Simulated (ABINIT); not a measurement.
**InSe (R3m): changed settings of a GW run in ABINIT**

Aim: change inputs of a GW run on InSe (R3m) and see what moves.

Main program and level: ABINIT 10.8.3; LDA and many-body steps on it, plane waves.

## 1. The starting structure

The structure is trigonal, space group R3m (No. 160). Conventional cell: a = 4.000 Å, b = 4.000 Å, c = 24.950 Å, α = 90.00°, β = 90.00°, γ = 120.00°. Nearest to In lie 3 Se at 2.64 Å and 1 In at 2.80 Å. Nearest to Se lie 3 In at 2.64 Å. Se has 3 In at 2.64 Å nearest. Farther neighbours and most contacts between anions are not listed.

The cell and positions come from the Crystallography Open Database and are kept as given unless a step says otherwise.

## 2. Screening, 4×4×4 mesh, 99 bands, screening to 87.1 eV

This step: ABINIT 10.8.3; RPA screening on LDA, plane waves, norm-conserving pseudopotentials.

The RPA dielectric matrix is built and inverted for each q.

The input, run.abi:

```
acell 3*1.0 Angstrom
rprim 
  2.000000000018 1.154700538390 8.316666666700
  -2.000000000018 1.154700538390 8.316666666700
  -0.000000000000 -2.309401076779 8.316666666700
ntypat 2
znucl 49 34
natom 4
typat 1 1 2 2
xred 
  0.000000000000 0.000000000000 0.000000000000
  0.112200000000 0.112200000000 0.112200000000
  0.615500000000 0.615500000000 0.615500000000
  0.830000000000 0.830000000000 0.830000000000
pp_dirpath "pseudos"
pseudos "In.upf, Se.upf"
ecut 48
ngkpt 4 4 4
nshiftk 1
shiftk 0 0 0
kptopt 1
chksymbreak 0
istwfk *1
occopt 1
irdwfk 1
optdriver 3
nband 99
ecuteps 3.2
inclvkb 2
awtr 1
symchi 1
indata_prefix "in"
outdata_prefix "out"
tmpdata_prefix "tmp"
```

Started as:

```console
$ OMP_NUM_THREADS=1 mpirun -n 16 abinit run.abi > log
```

What it wrote:

```text
.Version 10.8.3 of ABINIT. v10.8.2 released Aug 2026.

 Symmetries : space group R3 m (#160); Bravais hR (rhombohedral)
[... echo of the input left out ...]
== DATASET  1 ==================================================================
-   mpi_nproc: 16, omp_nthreads: 1 (-1 if OMP is not activated)

--- !DatasetInfo
iteration_state: {dtset: 1, }
dimensions: {natom: 4, nkpt: 13, mband: 99, nsppol: 1, nspinor: 1, nspden: 1, mpw: 12415, }
cutoff_energies: {ecut:  48.0, pawecutdg:  -1.0, }
electrons: {nelect:   9.00000000E+01, charge:   0.00000000E+00, occopt:   1.00000000E+00, tsmear:   1.00000000E-02, }

 SCREENING: Calculation of the susceptibility and dielectric matrices

 Based on a program developped by R.W. Godby, V. Olevano, G. Onida, and L. Reining.
 Incorporated in ABINIT by V. Olevano, G.-M. Rignanese, and M. Torrent.
.Using double precision arithmetic ; gwpc =  8

[... cell and pseudopotentials left out ...]
--------------------------------------------------------------------------------

 ==== K-mesh for the wavefunctions ====
 Number of points in the irreducible wedge :    13
[... list of points left out ...]
 Together with  6 symmetry operations and time-reversal symmetry
 yields    64 points in the full Brillouin Zone.

 ==== Q-mesh for the screening function ====
 Number of points in the irreducible wedge :    13
[... list of points left out ...]
 Together with  6 symmetry operations and time-reversal symmetry
 yields    64 points in the full Brillouin Zone.

 setmesh: FFT mesh size selected  =    64x   64x   64
          total number of points  =       262144

 vcoul_init : cutoff-mode = AUXILIARY_FUNCTION
 q-points for optical limit:   1
     1)      0.000010    0.000020    0.000030

- screening: taking advantage of time-reversal symmetry
- Maximum band index for partially occupied states nbvw = 45
- Remaining bands to be divided among processors   nbcw = 54
- Number of bands treated by each node ~3

 Number of electrons calculated from density =   90.0000; Expected =   90.0000
 average of density, n =  0.115730
 r_s =    1.2730
 omega_plasma =   32.8155 [eV]

 calculating chi0 at frequencies [eV] :
  1    0.000000E+00    0.000000E+00
  2    0.000000E+00    3.281547E+01

--------------------------------------------------------------------------------
  q-point number  1        q = ( 0.000000, 0.000000, 0.000000) [r.l.u.]
--------------------------------------------------------------------------------
[... chi0 elements left out ...]
 For q-point:  0.000010 0.000020 0.000030
  dielectric constant = 105.4788
  dielectric constant without local fields = 116.3404

  Average fulfillment of the sum rule on Im[epsilon] for q-point    1 :     24.49  [%]
[... wings left out ...]
  q-point number  2        q = ( 0.250000, 0.000000, 0.000000) [r.l.u.]
--------------------------------------------------------------------------------
[... chi0 elements left out ...]
  Average fulfillment of the sum rule on Im[epsilon] for q-point    2 :     27.26  [%]

 [... 11 further q-points ...]
```

Elapsed: 15 min, on 16 MPI ranks of Arm Neoverse N1, shared host; peak memory 45 GiB.

Numbers from this step:

* ε∞ with local fields, on this mesh, along the program's q direction: 105.5
* the same without local fields: 116.3
* plasma frequency: 32.82 eV
* plane waves in the screening matrix: 187

Local fields lower ε∞ by 9 %. The value itself is an artefact of the mesh, where one narrow direct gap carries too much weight.

## 3. Base

The self-energy is evaluated for the states that the input lists, and the levels follow from it, in one-shot runs by the linearised quasiparticle equation.

This step: G0W0 on LDA, plane waves, norm-conserving pseudopotentials.

Edit run.abi of step 2 so:

```diff
@@ -25,8 +25,17 @@
 irdwfk 1
-optdriver 3
+optdriver 4
 nband 99
+gwcalctyp 0
+ecutsigx 48
+symsigma 1
+nkptgw 2
+kptgw 
+  0.5000000000 0.5000000000 0.5000000000
+  0.0000000000 0.0000000000 0.0000000000
+bdgw 
+  43 47
+  44 47
 ecuteps 3.2
-inclvkb 2
-awtr 1
-symchi 1
+irdscr 1
+ppmodel 1
 indata_prefix "in"
```

What it wrote:

```text
.Version 10.8.3 of ABINIT. v10.8.2 released Aug 2026.

 Symmetries : space group R3 m (#160); Bravais hR (rhombohedral)
[... echo of the input left out ...]
== DATASET  1 ==================================================================
-   mpi_nproc: 16, omp_nthreads: 1 (-1 if OMP is not activated)

--- !DatasetInfo
iteration_state: {dtset: 1, }
dimensions: {natom: 4, nkpt: 13, mband: 99, nsppol: 1, nspinor: 1, nspden: 1, mpw: 12415, }
cutoff_energies: {ecut:  48.0, pawecutdg:  -1.0, }
electrons: {nelect:   9.00000000E+01, charge:   0.00000000E+00, occopt:   1.00000000E+00, tsmear:   1.00000000E-02, }

 SIGMA: Calculation of the GW corrections

 Based on a program developped by R.W. Godby, V. Olevano, G. Onida, and L. Reining.
 Incorporated in ABINIT by V. Olevano, G.-M. Rignanese, and M. Torrent.
.Using double precision arithmetic ; gwpc =  8

[... cell and pseudopotentials left out ...]
--------------------------------------------------------------------------------

 ==== K-mesh for the wavefunctions ====
 Number of points in the irreducible wedge :    13
[... list of points left out ...]
 Together with  6 symmetry operations and time-reversal symmetry
 yields    64 points in the full Brillouin Zone.

 ==== Q-mesh for screening function ====
 Number of points in the irreducible wedge :    13
[... list of points left out ...]
 Together with  6 symmetry operations and time-reversal symmetry
 yields    64 points in the full Brillouin Zone.

 vcoul_init : cutoff-mode = AUXILIARY_FUNCTION
 q-points for optical limit:   1
     1)      0.000010    0.000020    0.000030
 setmesh: FFT mesh size selected  =   108x  108x  108
          total number of points  =      1259712

 Number of electrons calculated from density =   90.0000; Expected =   90.0000
 average of density, n =  0.115730
 r_s =    1.2730
 omega_plasma =   32.8155 [eV]

 === KS Band Gaps ===
  >>>> For spin  1
   Minimum direct gap =   0.1809 [eV], located at k-point      :   0.5000  0.5000  0.5000
   Fundamental gap    =   0.1809 [eV], Top of valence bands at :   0.5000  0.5000  0.5000
                                       Bottom of conduction at :   0.5000  0.5000  0.5000
 SIGMA fundamental parameters:
 PLASMON POLE MODEL  1
 number of plane-waves for SigmaX                12415
 number of plane-waves for SigmaC and W            187
 number of plane-waves for wavefunctions         12415
 number of bands                                    99
 number of independent spin polarizations            1
 number of spinorial components                      1
 number of k-points in IBZ                          13
 number of q-points in IBZ                          13
 number of symmetry operations                       6
 number of k-points in BZ                           64
 number of q-points in BZ                           64
 number of frequencies for dSigma/dE                 9
 frequency step for dSigma/dE [eV]                0.25
 number of omega for Sigma on real axis              0
 max omega for Sigma on real axis  [eV]           0.00
 zcut for avoiding poles [eV]                     0.10

 EPSILON^-1 parameters (SCR file):
 dimension of the eps^-1 matrix on file            187
 dimension of the eps^-1 matrix used               187
 number of plane-waves for wavefunctions         12415
 number of bands                                    99
 number of q-points in IBZ                          13
 number of frequencies                               2
 number of real frequencies                          1
 number of imag frequencies                          1

 matrix elements of self-energy operator (all in [eV])

 Perturbative Calculation

--- !SelfEnergy_ee
iteration_state: {dtset: 1, }
kpoint     : [   0.500,    0.500,    0.500, ]
spin       : 1
KS_gap     :    0.181
QP_gap     :    0.778
Delta_QP_KS:    0.597
data: !SigmaeeData |
     Band     E0 <VxcDFT>   SigX SigC(E0)      Z dSigC/dE  Sig(E)    E-E0       E
       43   3.565 -15.212 -17.429   2.588   0.780  -0.282 -14.922   0.290   3.855
       44   3.565 -15.212 -17.429   2.588   0.780  -0.282 -14.922   0.290   3.855
       45   4.702 -14.182 -15.128   1.412   0.788  -0.269 -13.815   0.367   5.069
       46   4.883 -13.370  -9.878  -2.287   0.800  -0.250 -12.406   0.964   5.847
       47   6.699 -12.181  -7.566  -3.412   0.801  -0.249 -11.217   0.964   7.662

--- !SelfEnergy_ee
iteration_state: {dtset: 1, }
kpoint     : [   0.000,    0.000,    0.000, ]
spin       : 1
KS_gap     :    2.851
QP_gap     :    3.692
Delta_QP_KS:    0.841
data: !SigmaeeData |
     Band     E0 <VxcDFT>   SigX SigC(E0)      Z dSigC/dE  Sig(E)    E-E0       E
       44   3.486 -15.060 -17.303   2.595   0.780  -0.283 -14.786   0.274   3.760
       45   3.486 -15.060 -17.303   2.595   0.780  -0.283 -14.786   0.274   3.760
       46   6.337 -14.108  -9.858  -2.839   0.791  -0.265 -12.993   1.116   7.453
       47   6.605 -12.170  -7.734  -3.304   0.804  -0.245 -11.260   0.910   7.514

== END DATASET(S) ==============================================================
================================================================================

 -outvars: echo values of variables after computation  --------
           etotal      0.0000000000E+00
            nband          99
             nkpt          13
          spgroup         160
 [... the other variables as echoed above ...]

 Calculation completed.
```

Run time: 50 s. Hardware: 16 MPI ranks; peak memory 24 GiB; 13 min of CPU time.

This step gave:

| Item | Value |
| --- | --- |
| G0W0 gap on the points computed | 0.7780 eV |
| starting gap on the mesh | 0.1810 eV |
| k of the valence top | 0.5, 0.5, 0.5 |
| k of the conduction bottom | 0.5, 0.5, 0.5 |
| Z at the valence top | 0.788 |
| Z at the conduction bottom | 0.8 |
| least direct G0W0 gap on the computed points | 0.7780 eV |

The gap on the mesh goes from 0.18 eV to 0.78 eV, a correction of +0.60 eV.

## 4. No symmetry in the self-energy

Edit run.abi of step 3 so:

```diff
@@ -29,3 +29,3 @@
 ecutsigx 48
-symsigma 1
+symsigma 0
 nkptgw 2
```

What it wrote:

```text
.Version 10.8.3 of ABINIT. v10.8.2 released Aug 2026.

 Symmetries : space group R3 m (#160); Bravais hR (rhombohedral)
[... echo of the input left out ...]
== DATASET  1 ==================================================================
-   mpi_nproc: 16, omp_nthreads: 1 (-1 if OMP is not activated)

--- !DatasetInfo
iteration_state: {dtset: 1, }
dimensions: {natom: 4, nkpt: 13, mband: 99, nsppol: 1, nspinor: 1, nspden: 1, mpw: 12415, }
cutoff_energies: {ecut:  48.0, pawecutdg:  -1.0, }
electrons: {nelect:   9.00000000E+01, charge:   0.00000000E+00, occopt:   1.00000000E+00, tsmear:   1.00000000E-02, }

 SIGMA: Calculation of the GW corrections

 Based on a program developped by R.W. Godby, V. Olevano, G. Onida, and L. Reining.
 Incorporated in ABINIT by V. Olevano, G.-M. Rignanese, and M. Torrent.
.Using double precision arithmetic ; gwpc =  8

[... cell and pseudopotentials left out ...]
--------------------------------------------------------------------------------

 ==== K-mesh for the wavefunctions ====
 Number of points in the irreducible wedge :    13
[... list of points left out ...]
 Together with  6 symmetry operations and time-reversal symmetry
 yields    64 points in the full Brillouin Zone.

 ==== Q-mesh for screening function ====
 Number of points in the irreducible wedge :    13
[... list of points left out ...]
 Together with  6 symmetry operations and time-reversal symmetry
 yields    64 points in the full Brillouin Zone.

 vcoul_init : cutoff-mode = AUXILIARY_FUNCTION
 q-points for optical limit:   1
     1)      0.000010    0.000020    0.000030
 setmesh: FFT mesh size selected  =   108x  108x  108
          total number of points  =      1259712

 Number of electrons calculated from density =   90.0000; Expected =   90.0000
[...]
number of omega for Sigma on real axis              0
 max omega for Sigma on real axis  [eV]           0.00
 zcut for avoiding poles [eV]                     0.10

 EPSILON^-1 parameters (SCR file):
 dimension of the eps^-1 matrix on file            187
 dimension of the eps^-1 matrix used               187
 number of plane-waves for wavefunctions         12415
 number of bands                                    99
 number of q-points in IBZ                          13
 number of frequencies                               2
 number of real frequencies                          1
 number of imag frequencies                          1

 matrix elements of self-energy operator (all in [eV])

 Perturbative Calculation

--- !SelfEnergy_ee
iteration_state: {dtset: 1, }
kpoint     : [   0.500,    0.500,    0.500, ]
spin       : 1
KS_gap     :    0.181
QP_gap     :    0.778
Delta_QP_KS:    0.597
data: !SigmaeeData |
     Band     E0 <VxcDFT>   SigX SigC(E0)      Z dSigC/dE  Sig(E)    E-E0       E
       43   3.565 -15.212 -17.429   2.588   0.780  -0.282 -14.922   0.290   3.855
       44   3.565 -15.212 -17.429   2.588   0.780  -0.282 -14.922   0.290   3.855
       45   4.702 -14.182 -15.128   1.412   0.788  -0.269 -13.815   0.367   5.069
[...]
--- !SelfEnergy_ee
iteration_state: {dtset: 1, }
kpoint     : [   0.000,    0.000,    0.000, ]
spin       : 1
KS_gap     :    2.851
QP_gap     :    3.692
Delta_QP_KS:    0.841
data: !SigmaeeData |
     Band     E0 <VxcDFT>   SigX SigC(E0)      Z dSigC/dE  Sig(E)    E-E0       E
[...]
46   6.337 -14.108  -9.858  -2.839   0.791  -0.265 -12.993   1.116   7.453
       47   6.605 -12.170  -7.734  -3.304   0.804  -0.245 -11.260   0.910   7.514

== END DATASET(S) ==============================================================
================================================================================

 -outvars: echo values of variables after computation  --------
           etotal      0.0000000000E+00
            nband          99
             nkpt          13
          spgroup         160
 [... the other variables as echoed above ...]

 Calculation completed.
```

Run time: 3.3 min. Hardware: 16 MPI ranks; peak memory 24 GiB.

Numbers from this step:

- G0W0 gap on the points computed: 0.7780 eV
- starting gap on the mesh: 0.1810 eV
- k of the valence top: 0.5, 0.5, 0.5
- k of the conduction bottom: 0.5, 0.5, 0.5
- Z at the valence top: 0.788
- Z at the conduction bottom: 0.8
- least direct G0W0 gap on the computed points: 0.7780 eV

Against G0W0 in ABINIT (4×4×4 mesh, 99 bands, screening to 87.1 eV, Godby-Needs plasmon pole), the gap moves by +0.000 eV.

## 5. Exchange cutoff

Edit run.abi of step 4 so:

```diff
@@ -28,4 +28,4 @@
 gwcalctyp 0
-ecutsigx 48
-symsigma 0
+ecutsigx 7.2
+symsigma 1
 nkptgw 2
```

What it wrote:

```text
.Version 10.8.3 of ABINIT. v10.8.2 released Aug 2026.

 Symmetries : space group R3 m (#160); Bravais hR (rhombohedral)
[... echo of the input left out ...]
== DATASET  1 ==================================================================
-   mpi_nproc: 16, omp_nthreads: 1 (-1 if OMP is not activated)

--- !DatasetInfo
iteration_state: {dtset: 1, }
dimensions: {natom: 4, nkpt: 13, mband: 99, nsppol: 1, nspinor: 1, nspden: 1, mpw: 12415, }
cutoff_energies: {ecut:  48.0, pawecutdg:  -1.0, }
electrons: {nelect:   9.00000000E+01, charge:   0.00000000E+00, occopt:   1.00000000E+00, tsmear:   1.00000000E-02, }

 SIGMA: Calculation of the GW corrections

 Based on a program developped by R.W. Godby, V. Olevano, G. Onida, and L. Reining.
 Incorporated in ABINIT by V. Olevano, G.-M. Rignanese, and M. Torrent.
.Using double precision arithmetic ; gwpc =  8

[... cell and pseudopotentials left out ...]
--------------------------------------------------------------------------------

 ==== K-mesh for the wavefunctions ====
 Number of points in the irreducible wedge :    13
[... list of points left out ...]
 Together with  6 symmetry operations and time-reversal symmetry
 yields    64 points in the full Brillouin Zone.

 ==== Q-mesh for screening function ====
 Number of points in the irreducible wedge :    13
[... list of points left out ...]
 Together with  6 symmetry operations and time-reversal symmetry
 yields    64 points in the full Brillouin Zone.

 vcoul_init : cutoff-mode = AUXILIARY_FUNCTION
 q-points for optical limit:   1
     1)      0.000010    0.000020    0.000030
 setmesh: FFT mesh size selected  =    72x   72x   72
          total number of points  =       373248

 Number of electrons calculated from density =   90.0000; Expected =   90.0000
[...]
number of omega for Sigma on real axis              0
 max omega for Sigma on real axis  [eV]           0.00
 zcut for avoiding poles [eV]                     0.10

 EPSILON^-1 parameters (SCR file):
 dimension of the eps^-1 matrix on file            187
 dimension of the eps^-1 matrix used               187
 number of plane-waves for wavefunctions         12415
 number of bands                                    99
 number of q-points in IBZ                          13
 number of frequencies                               2
 number of real frequencies                          1
 number of imag frequencies                          1

 matrix elements of self-energy operator (all in [eV])

 Perturbative Calculation

--- !SelfEnergy_ee
iteration_state: {dtset: 1, }
kpoint     : [   0.500,    0.500,    0.500, ]
spin       : 1
KS_gap     :    0.181
QP_gap     :    0.771
Delta_QP_KS:    0.590
data: !SigmaeeData |
     Band     E0 <VxcDFT>   SigX SigC(E0)      Z dSigC/dE  Sig(E)    E-E0       E
       43   3.565 -15.212 -16.153   2.588   0.780  -0.282 -13.927   1.285   4.850
       44   3.565 -15.212 -16.153   2.588   0.780  -0.282 -13.927   1.285   4.850
       45   4.702 -14.182 -13.998   1.412   0.788  -0.269 -12.924   1.258   5.961
[...]
--- !SelfEnergy_ee
iteration_state: {dtset: 1, }
kpoint     : [   0.000,    0.000,    0.000, ]
spin       : 1
KS_gap     :    2.851
QP_gap     :    3.650
Delta_QP_KS:    0.799
data: !SigmaeeData |
     Band     E0 <VxcDFT>   SigX SigC(E0)      Z dSigC/dE  Sig(E)    E-E0       E
[...]
46   6.337 -14.108  -8.691  -2.839   0.791  -0.265 -12.070   2.038   8.375
       47   6.605 -12.170  -6.873  -3.304   0.804  -0.245 -10.568   1.601   8.206

== END DATASET(S) ==============================================================
================================================================================

 -outvars: echo values of variables after computation  --------
           etotal      0.0000000000E+00
            nband          99
             nkpt          13
          spgroup         160
 [... the other variables as echoed above ...]

 Calculation completed.
```

Wall time 23 s (16 MPI ranks); peak memory 14 GiB; 6.1 min of CPU time.

Numbers from this step:

| Item | Value |
| --- | --- |
| G0W0 gap on the points computed | 0.7700 eV |
| starting gap on the mesh | 0.1810 eV |
| k of the valence top | 0.5, 0.5, 0.5 |
| k of the conduction bottom | 0.5, 0.5, 0.5 |
| Z at the valence top | 0.788 |
| Z at the conduction bottom | 0.8 |
| least direct G0W0 gap on the computed points | 0.7700 eV |

[end of part 1 of 2]

[Paths, hosts, dates, memory and timing lines, banners, echoed tables and standing remarks are left out of the program output.]

[Logs are printed without paths, hosts, clocks, repeated set-up lines and the standing remarks that a program may print on its own settings, such as how far it seeks lower states.]

[Runs of the session that timed out or met a known fault of the program may be left out.]

[Hosts, paths, dates, database ids (printed as entryN), source tags and the programs' standing remarks are cut or masked in the printed files.]

[G0W0 gaps are taken among the corrected bands and points alone; a level outside them can change the order at an edge.]

[Where the unnamed code stands beside ABINIT at settings called matched, ABINIT's density can come from a denser mesh and the files from another edition; pairs whose starting gaps differed by over 0.03 eV were left out, so agreement reads better than it is.]
